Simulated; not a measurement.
# Cost against accuracy in the optics of RbBr, part 2 of 2

Settings are changed, step by step, from a base run on RbBr. The cell comes from an older database entry, whose edges can differ from later determinations, mostly by under a per cent.

DFT, PBE, plane-wave PAW, default files, scalar-relativistic, independent-particle optical response without local fields.

So far, electronic dielectric constant ε∞, mean over x, y and z (by symmetry where fewer were run): step 2 (spectrum) 2.82.

The database entry behind the starting cell differs from later determinations by our own check (about 0.5 % short), so it need not match the best structure at ambient conditions.

In doubt: masses and optical values from hybrid runs of this build are listed as unsure, which bears on optical spectra.

## 6. Functional r2SCAN

The geometry of step 2 again, with the functional and the cutoff changed.

One rung up from the GGA: a meta-GGA.

This step: DFT, r2SCAN, plane-wave PAW, default files, scalar-relativistic, independent-particle optical response without local fields.

Input file input.yaml:

```yaml
crystal:
  lattice:
    - [0.0, 3.427, 3.427]
    - [3.427, 0.0, 3.427]
    - [3.427, 3.427, 0.0]
  atoms:
    - { symbol: Rb, position: [0.0, 0.0, 0.0] }
    - { symbol: Br, position: [0.5, 0.5, 0.5] }
kpoints:
  mp_grid: { grid: [6, 6, 6] }
scf:
  occupations: { method: fixed }
hamiltonian:
  xc: r2scan
  pseudopotentials: { kind: paw }
output:
  optics:
    e_range: [0, 20]
    de: 0.05
    sigma: 0.15
    nscf_kmesh: { grid: [8, 8, 8] }
    bands: { spectra_wanted_up_to: 20 }
```

Total energies of two functionals don't compare. The cutoff isn't typed and follows the default for these files.

Command:

```bash
> dft run input.yaml --threads 4 --pin off --max-ram 8192MiB --backend cpu --events-out ev --progress --plain --runs-dir out
```

Numbers of over 12 decimals in the logs are rounded to 6 here.

What it wrote:

```text
[...]
Crystal: 2 atoms, lattice volume = 80.496 Å³
Basis set: ecut = 500 eV, 2085 PW (Γ), exchange–correlation on 144×144×144 points (64 copies of the dense FFT grid, shifted against one another)
Bands: 12, of which v1, the nominal top of the filled ones, is band 8 counted from 1 (7 counted from 0)
[...]
k-points: 16 of 216
[...]
SCF 1 converged in 8 iterations: F = -6074.829310 eV  dr2 = 1.36e-12
[...]
SCF converged after 8 iterations
Free energy (F): -6074.829310 eV
[...]
Fermi energy:    0.814681 eV
[...]
(head of the table of spectra)
# eps_inf(xx yy zz) = 2.636708 2.636708 2.636708
# eps_inf_bands = all
# eps_inf_summed_bands(xx yy zz) = 2.631205 2.631205 2.631205
# eps_inf_completed(xx yy zz) = 2.636708 2.636708 2.636708
# k_sum = mesh_cells
# eps2_relative_error = 0.0006
# eps_inf_relative_error = 0.0043
# f_sum_n_eff(xx yy zz) = 15.754454 15.754454 15.754454 of n_electrons = 16.000000
# f_sum_n_eff_momentum_only(xx yy zz) = 14.700768 14.700768 14.700768
# n_bands = 43
# n_bands_set_by = photon_energy
# valid_up_to_ev = 30.991896
# evaluated_top_ev = 61.050000
# all_electron_strengths = true
# band_completion = completed
# lanczos_steps = 4
# wanted_up_to_ev = 20.000000
# change_inside_cells = 0.0000 (estimated)
```

Elapsed: 5.5 s, on 4 threads of Intel Xeon 6975P-C (Granite Rapids), shared host; peak memory 0.94 GiB; 20 s of CPU time.

This step gave:

```
electronic dielectric constant ε∞, mean over x, y and z (by symmetry where fewer were run) : 2.637
absorption onset, first axis (α over 10⁴ cm⁻¹, or the direct gap if that lies higher)      : 4.970 eV
main peak of Im epsilon, first axis                                                        : 9.950 eV
least direct gap on the mesh                                                               : 4.970 eV
spectra valid up to                                                                        : 30.99 eV
electrons in the f-sum                                                                     : 15.75
```

The Im ε has structure finer than the step of the table below, so its rows give means over 1 eV, whole bins alone (the curve runs from 0 to 20 eV). Peaks (eV: height): base run 7.2: 4.81, 9.2: 4.74, 14.4: 2.58, 17.6: 2.67, 19.6: 2.27; functional r2SCAN 7.7: 4.39, 9.9: 4.42, 15.3: 2.60, 18.6: 2.58.

The runs together. The Im ε by photon energy; means over each step:

| photon energy (eV) | base run | functional r2SCAN |
| --- | --- | --- |
| 3 | 0 | 0 |
| 4 | 0.0336 | 0 |
| 5 | 0.600 | 0.181 |
| 6 | 1.77 | 0.862 |
| 7 | 3.68 | 2.59 |
| 8 | 1.93 | 2.95 |
| 9 | 3.88 | 1.55 |
| 10 | 2.56 | 3.88 |
| 11 | 0.904 | 2.03 |
| 12 | 0.924 | 0.838 |
| 13 | 0.644 | 0.946 |
| 14 | 1.42 | 0.526 |
| 15 | 2.04 | 1.81 |
| 16 | 1.23 | 1.82 |
| 17 | 1.53 | 0.947 |
| 18 | 2.06 | 1.52 |
| 19 | 1.20 | 1.97 |

ε∞ goes from 2.82 to 2.64, the least direct gap goes from 4.36 to 4.97 eV, the onset goes from 4.36 to 4.97 eV and the main peak, at 7.18 eV before, now lies at 9.95 eV, at 1.7 times the base run's time.

## 7. Static response with local fields, r2SCAN

A static field by perturbation theory: the induced potential is included, and the Born charges come with it.

This step: DFT, r2SCAN, plane-wave PAW, default files, scalar-relativistic, static field response by perturbation theory with local fields.

input.yaml, the sections that differ from step 6:

```yaml
dielectric: {}
# crystal, kpoints, scf, hamiltonian: as in step 6
# output: removed
```

What it wrote:

```text
[...]
Crystal: 2 atoms, lattice volume = 80.496 Å³
Basis set: ecut = 500 eV, 2085 PW (Γ), exchange–correlation on 144×144×144 points (64 copies of the dense FFT grid, shifted against one another)
Bands: 12, of which v1, the nominal top of the filled ones, is band 8 counted from 1 (7 counted from 0)
[...]
k-points: 30 of 216 (irreducible under 8 space group operations, time reversal used)
[...]
SCF 1 converged in 7 iterations: F = -6074.829310 eV  dr2 = 3.36e-11
[...]
DFPT response loops at Γ: preconditioner auto → none (the input reference at scf.mixing.eps_inf says where Resta's filter doesn't serve); β = 0.50; Broyden in place of MSR1
SCF converged after 7 iterations
Free energy (F): -6074.829310 eV
[...]
Fermi energy:    0.814681 eV
[...]
ε∞ (high-frequency dielectric tensor):
[...]
```

The job ended after 3.2 s (4 threads; peak memory 1.1 GiB; 11 s of CPU time).

This step gave:

```
electronic dielectric constant ε∞, mean over x, y and z (by symmetry where fewer were run) : 2.443
```

ε∞ with local fields:

```
2.44 0.00 0.00
0.00 2.44 0.00
0.00 0.00 2.44
```

Diagonal elements. Born, by row:

| atom | Z*xx (e) | Z*yy (e) | Z*zz (e) |
| --- | --- | --- | --- |
| Rb1 | 1.133 | 1.133 | 1.133 |
| Br2 | -1.133 | -1.133 | -1.133 |

The ε∞ with local fields is isotropic, 2.44.

## 8. Cost and result

Missteps, static runs and runs along another axis are left out of this table.

Times are for 4 threads of Intel Xeon 6975P-C (Granite Rapids), shared host. The series side by side:

| no. | run | electronic dielectric constant ε∞, mean over x, y and z (by symmetry where fewer were run) | least direct gap on the mesh (eV) | time | memory (GiB) |
| --- | --- | --- | --- | --- | --- |
| 1 | spectrum | 2.819 | 4.365 | 3.1 s | 0.75 |
| 2 | base functional on a coarse mesh, 6×6×6 (k not converged) | 2.740 | 4.364 | 0.82 s | 0.4 |
| 3 | hybrid HSE06 (k not converged) | 2.433 | 5.524 | 73 s | 0.99 |
| 4 | functional LDA | 2.947 | 3.950 | 3.1 s | 0.75 |
| 5 | functional r2SCAN | 2.637 | 4.970 | 5.5 s | 0.94 |

## 9. Summary of results

| Item | Value |
| --- | --- |
| electronic dielectric constant ε∞, mean over x, y and z (by symmetry where fewer were run) (independent particles) | 2.82 |
| absorption onset, first axis (α over 10⁴ cm⁻¹, or the direct gap if that lies higher) | 4.36 eV |
| main peak of Im epsilon, first axis | 7.18 eV |
| electronic dielectric constant ε∞, mean over x, y and z (by symmetry where fewer were run) (static response with local fields, r2SCAN) | 2.44 |

What this shows: ε∞ moves most in “hybrid HSE06, against base functional on a coarse mesh, 6×6×6” (-11 %), “functional r2SCAN” (-6 %) and “functional LDA” (+5 %). Absorption passes 10⁴ cm⁻¹ from the direct gap on, 4.36 eV, in the ultraviolet, so the visible is passed. Across the runs of step 8 the electronic dielectric constant ε∞, mean over x, y and z (by symmetry where fewer were run) runs from 2.43 (hybrid HSE06 (k not converged)) to 2.95 (functional LDA), while the wall time spans a factor of 89. In the base spectrum excitons and phonon-assisted transitions are missing, and so are local fields; PBE gaps are as a rule too small, which pulls the onset down and ε∞ up. In the base run ε includes the program's bounded estimate of what the bands above those summed add.

[Logs are printed without paths, hosts, clocks, repeated set-up lines and the standing remarks that a program may print on its own settings, such as how far it seeks lower states.]

[Hosts, paths, dates, database ids (printed as entryN), source tags and the programs' standing remarks are cut or masked in the printed files.]
